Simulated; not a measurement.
# Charge state +1 of Sb_Ga in GaN (P6_3mc), part 2 of 2

Wanted: the geometry of Sb_Ga at charge +1 in GaN (P6_3mc), and the states that it brings. We take a cell of 72 host atoms with 1 Ga taken out and 1 Sb put in.

Plane-wave PAW DFT, r2SCAN; relaxation and single points of a defect supercell at fixed charge in a uniform background.

So far: Starting point; Relaxation, r2SCAN.

## (3) Levels and charges at this geometry

Level of this step: plane-wave PAW DFT, r2SCAN; single point of a charged defect supercell on the structure relaxed with r2SCAN; PAW set soft_1.

The relaxed structure is kept and the sampling changed to a 2×2×2 shifted mesh. This run also reports how far each state near the gap is spread, and the spin density at the nuclei.

The sampling is now a 2×2×2 shifted mesh.

The input, qp1_M1.point/input.yaml:

```yaml
crystal:
  checkpoint: "../qp1_M1.relax.run"
  host: checkpoint
total_charge: 1
basis:
  ecutwfc: 500
  xc_grid: 2
hamiltonian:
  xc: r2scan
  pseudopotentials: { kind: paw, paw: { folder: soft_1 } }
kpoints:
  mp_grid: { grid: [2, 2, 2], shift: [0.5, 0.5, 0.5] }
magnetization:
  spin_polarized: true
  initial_magnetization: 1
  spin_locking: { lock_magnetization: hard }
scf:
  occupations: { method: fermi_dirac, width: 0.01 }
  max_iter: 60
output:
  forces: true
  eigenvalues: true
  charged_corrections:
    epsilon: [5.83, 5.83, 6.02]
    static_epsilon: [10.1, 10.1, 11.19]
    defect_position: [0.444444, 0.555556, 0.499553]
  eigenstates: { localisation: true }
  populations: true
  efg: {}
checkpoint:
  read: "../qp1_M1.relax.run"
  write: "../qp1_M1.point.run"
  compress: false
  write_wavefunctions: false
  write_every: 100000
```

Run with:

```console
> dft run input.yaml --threads 4 --pin off --max-ram 15073MiB --backend cpu --events-out ev --progress --plain --runs-dir out
```

Numbers of over 12 decimals in the logs are rounded to 6 here.

Output:

```text
[...]
crystal.checkpoint: the structure is that of <dir>, a `relax` run, at its step 8: its result, under r2scan at a charge of 1 e; 72 atoms read, 0 with a starting moment; crystal.structure_sha256 for this input is
Sb: output.efg is read without spin–orbit coupling, which moves field gradients at and beside such atoms by some per cent and up to a factor of two; PAW files take it under magnetization.noncollinear and magnetization.spin_orbit
[...]
Crystal: 72 atoms, lattice volume = 818.845 Å³
Basis set: ecut = 500 eV, 20899 PW (Γ), exchange–correlation on 144×144×160 points (8 copies of the dense FFT grid, shifted against one another)
Bands: 397, of which v1, the nominal top of the filled ones, is band 325 counted from 1 (324 counted from 0)
Symmetry: 1 space group operations
[...]
k-points: 4 of 8 (time reversal used)
[...]
Stability of the state it starts from, as read at its close in the collinear treatment: not read, because the mixer in use, unlike msr1, does not test its closes by its own steps (another_mixer); its run was given moments
Starting moments: Σ|m| = 1 μB on 72 of 72 sites; this step starts from the density that it was given
[...]
SCF iter  10: F=-153065.975998 eV  HF=-153065.975998 eV  |F-HF|=1.26e-8  |Δ(HF+E_count)|=   3.17e-8  Δρ=1.60e-6 (↑1.60e-6 ↓1.53e-6)  dr2=4.19e-8  dr2_τ=2.47e-10  dr2_m=4.32e-10  M=1.000 μB ∫|m|=1.186 μB  ethr=1.54e-11  ⟨swp⟩=4.9  Hψ=8999  notcnv=0
SCF 1 converged in 10 iterations: F = -153065.975998 eV  dr2 = 4.19e-8
[...]
this state was not tested for a lower state beside it, because the mixer in use, unlike msr1, does not test its closes by its own steps (another_mixer; see scf.mixing.algorithm and scf.lower_state_search)
SCF converged after 10 iterations
Magnetization: 1.0000 μB (325.0000 up, 324.0000 down)
Absolute magnetization: 1.1648 μB (∫|ρ↑−ρ↓|, with the PAW one-centre terms)
[...]
Per-site moments (μB) at R_I (Å): [(7.059437660737687e-5, 0.800069), (-5.576812808753258e-5, 0.793821), (0.00156755, 0.799835), [... 69 left out ...]
Free energy (F): -153065.975998 eV
[...]
Internal energy: -153065.975998 eV  (E = F + TS)
E sigma→0 (E₀):  -153065.975998 eV
Fermi energy:    12.072257 (↑ 12.453003, ↓ 10.964718) eV
[...]
--- Forces (eV/Å), atoms counted from 1 ---
  atom   1  Ga    -0.01448241    -0.00240750     0.00116815
  atom   2  Ga    -0.02371400    -0.03028601    -0.00264223
  [... 7 atoms left out ...]
  atom  10  Ga    -0.00090766    -0.00419107     0.00503281
  atom  11  N      0.08407331     0.03906721     0.02994871
  [... 22 atoms left out ...]
  atom  34  Sb    -0.03198588     0.00253624    -0.01347938
  atom  35  N     -0.05967658     0.03491274     0.07165591
  atom  36  N     -0.00883191     0.00447408     0.00047661
  [... 3 atoms left out ...]
  atom  40  N      0.03486395    -0.00834601    -0.11989907
  [... 1 atom left out ...]
  atom  42  Ga     0.00144749    -0.00551377     0.00359704
  atom  43  N      0.01080616    -0.07941950     0.03273730
  [... 22 atoms left out ...]
  atom  66  Ga     0.01637830     0.03700227    -0.00479667
  [... 6 atoms left out ...]
  max |Σ_I F_I| component: 7.36e-3 eV/Å
--- PAW observables at the nuclei: V_zz in 10²¹ V/m², potentials from the cell's mean, atoms counted from 1 ---
  [... 2 lines on atoms farther from the defect left out ...]
  atom   2  Ga V_zz =    +3.036532   η = 0.4738   by run symmetry: allowed
            electrostatic potential = -4135.389702 V   contact ρ = 191344.769646 e/Å³   contact ρ_s (e/Å³): all electrons +0.008889, valence +0.009238
  [... 14 lines on atoms farther from the defect left out ...]
  atom  10  Ga V_zz =    +3.134072   η = 0.5212   by run symmetry: allowed
[...]
atom  11  N  V_zz =    +2.165983   η = 0.0577   by run symmetry: allowed
[...]
atom  34  Sb V_zz =    +1.115119   η = 0.6436   by run symmetry: allowed
[...]
atom  35  N  V_zz =    +1.704288   η = 0.0721   by run symmetry: allowed
[...]
atom  36  N  V_zz =    -0.214793   η = 0.3041   by run symmetry: allowed
[...]
atom  40  N  V_zz =    +1.254364   η = 0.0711   by run symmetry: allowed
[...]
atom  42  Ga V_zz =    +2.968694   η = 0.6469   by run symmetry: allowed
[...]
atom  43  N  V_zz =    +1.936669   η = 0.0621   by run symmetry: allowed
[...]
atom  66  Ga V_zz =    +2.878529   η = 0.5388   by run symmetry: allowed
[...]
F Makov-Payne    = n/a  (the rows are of the electrons' constant alone; dft place-levels tells what screens the charge)
[...]
--- Band table (eV; the first three rows and the last of 8) ---
[...]
[... further k-points left out ...]
--- Löwdin populations: 72 sites ---
  site symbol       q [e]    m [muB]
     0     Ga     12.1370    -0.0001
     1     Ga     12.1599     0.0023
  [... 7 atoms left out ...]
     9     Ga     12.1588     0.0023
    10      N      5.8324     0.1145
  [... 22 atoms left out ...]
    33     Sb     13.3575     0.1776
    34      N      5.8327     0.1749
    35      N      5.8209    -0.0017
  [... 3 atoms left out ...]
    39      N      5.8305     0.2442
  [... 1 atom left out ...]
    41     Ga     12.1599     0.0022
    42      N      5.8328     0.1422
  [... 22 atoms left out ...]
    65     Ga     12.1619     0.0020
  [... 6 atoms left out ...]
  spilling = 0.001810 (of n_electrons = 649.000000)
```

Run time: 7.8 min. Hardware: 4 threads of Arm Neoverse V1, shared host; peak memory 8.1 GiB; 29 min of CPU time.

In the SCF lines HF is the Harris–Foulkes energy and dr2 the Hartree energy of the density residual, in eV; the loop may stop once dr2 is under the threshold and the program's other checks hold. Hψ counts applications of the Hamiltonian.

Under r2SCAN at a 2×2×2 shifted mesh the largest force component on this structure is 0.12 eV/Å, so it isn't at rest in these settings.

States next to the filling edge at the first k-point, on the run's own zero (eigenstates.tsv). The participation number counts the atoms that a state is spread over, of 72; bands count from 0.

```tsv
spin	band	energy (eV)	occupation	participation	largest share on	share
down	318	9.012	1.00	37.2	N47	0.05
down	319	9.046	1.00	41.2	N39	0.05
down	320	9.088	1.00	46.3	N15	0.04
down	321	9.112	1.00	41.0	N63	0.04
down	322	9.326	1.00	46.5	N56	0.03
down	323	9.378	1.00	44.0	N55	0.04
down	324	12.599	0.00	8.8	Sb34	0.21
down	325	13.640	0.00	57.3	Sb34	0.05
down	326	14.091	0.00	24.7	Sb34	0.15
down	327	14.179	0.00	29.4	Sb34	0.12
down	328	14.417	0.00	56.2	Sb34	0.06
up	319	9.036	1.00	40.8	N39	0.05
up	320	9.064	1.00	45.4	N15	0.04
up	321	9.100	1.00	40.0	N63	0.04
up	322	9.309	1.00	45.3	N24	0.03
up	323	9.363	1.00	42.8	N55	0.04
up	324	11.783	1.00	7.4	Sb34	0.23
up	325	13.515	0.00	34.8	Sb34	0.11
up	326	13.871	0.00	23.4	Sb34	0.16
up	327	13.961	0.00	16.2	Sb34	0.20
up	328	14.330	0.00	33.2	Sb34	0.12
up	329	14.473	0.00	58.2	Sb34	0.06
```

Under r2SCAN at the first k-point of a 2×2×2 shifted mesh, the highest filled state is spin up, spread over 7 of 72 atoms, and the lowest empty one, 0.82 eV above it, is spin down, spread over 9 of 72 atoms.

Valence electrons by atom (Löwdin), nearest atoms first, with the excess over far atoms of the same element, which can also hold differences between inequivalent host sites (the log counts sites from 0):

```tsv
atom	distance from the centre (Å)	electrons	excess
Sb34	0.05	13.358	-
N11	2.04	5.832	0.019
N43	2.07	5.833	0.019
N35	2.11	5.833	0.019
N40	2.18	5.831	0.017
Ga10	3.22	12.159	0.020
Ga2	3.22	12.160	0.022
Ga42	3.22	12.160	0.022
```

The largest moments in the atoms' spheres: N40 0.20, N35 0.15, N43 0.12, N11 0.10, Sb34 0.08, N27 0.01 μB.

Isotropic hyperfine couplings from the contact spin densities (Fermi contact term with core polarisation, no dipolar part), the largest:

```tsv
atom	isotope	distance from the centre (Å)	contact spin density (e/Å³)	A (MHz)
Sb34	121Sb	0.05	58.8	9382.8
N40	14N	2.18	1.87	89.7
N35	14N	2.11	1.50	71.6
N43	14N	2.07	1.30	62.1
N11	14N	2.04	1.12	53.4
Ga37	69Ga	3.26	-0.153	-24.4
Ga45	69Ga	3.26	-0.121	-19.2
Ga13	69Ga	3.27	-0.0860	-13.7
Ga58	69Ga	3.23	-0.0502	-8.0
Ga53	69Ga	5.51	0.0493	7.9
```

From the caveats of place-levels on the r2SCAN run of this state at a 2×2×2 shifted mesh, each cut to its opening words:

- charge +1 (1 μB): it parts from the run at its places by a charge that spreads by about 1.8 Å along one vector (1.8 Å or more is wide), by the spins about the atoms, where the [...]
- charge +1 (1 μB): its displacements don't fall off away from the defect: farther atoms stand 0.015 Å off the host's places
- charge +1 (1 μB): flagged: stability check not made

## (4) Summary of results

| Property | Result |
| --- | --- |
| charge | +1 |
| total moment | 1.00 μB, locked in the input |
| energy gained in the first finished relaxation of this state as set up | 2.65 eV, from the randomly displaced start |
| largest displacement from the ideal sites | 0.22 Å |
| neighbours of Sb34 | N 2.07, N 2.08, N 2.09, N 2.15, Ga 3.20, Ga 3.21, Ga 3.21, Ga 3.22, Ga 3.23, Ga 3.24, Ga 3.24, Ga 3.25, N 3.25, Ga 3.26 Å |
| correction by place-levels, image charge and alignment (r2SCAN) | 0.43 eV |
| move of Sb34 off its site | 0.04 Å |
| highest filled state at the first k-point | spin up, spread over 7 of 72 atoms |
| lowest empty state at the first k-point | 0.82 eV above it, spin down, spread over 9 of 72 atoms |
| largest moment in an atom's sphere | 0.20 μB on N40 |
| largest contact hyperfine coupling | 9383 MHz (121Sb, Sb34) |

In words: At charge +1 the cell relaxes by 2.65 eV from its start (a figure that depends in part on that start) in its first finished relaxation; after the last one (r2SCAN) atoms stand up to 0.22 Å from the ideal sites; at the first k-point the highest filled state is spread over 7 of 72 atoms and the lowest empty one lies 0.82 eV above it. place-levels (r2SCAN) holds charge +1 at 1 μB, and puts (+2/+1) at 1.92 eV and (+1/0) at 2.17 eV above the valence top, with a gap of 2.35 eV. The energy fell by 2.653 eV from the randomly displaced start; against the sites as typed, N40 ends farthest off, by 0.22 Å, once the mean shift is taken out. Against a neutral run at the same places, place-levels reads the difference in charge as wide (1.81 Å where it is widest against the cell, wide from 1.80 Å); the carrier so read can be that of either run. Limits: r2SCAN makes the gap too small and tends to spread out bound carriers; spin–orbit coupling, which can matter with heavy atoms, is left out; force components of up to 0.12 eV/Å remain in a run at the final settings.

[Logs are printed without paths, hosts, clocks, repeated set-up lines and the standing remarks that a program may print on its own settings, such as how far it seeks lower states.]

[Hosts, paths, dates, database ids (printed as entryN), source tags and the programs' standing remarks are cut or masked in the printed files.]

[A defect's name tells the site on which it was built; relaxed atoms can leave that site.]

[For some hosts the program warned that the k-mesh of the response run may be too coarse for force constants and the static dielectric constant; such warnings are not shown here.]
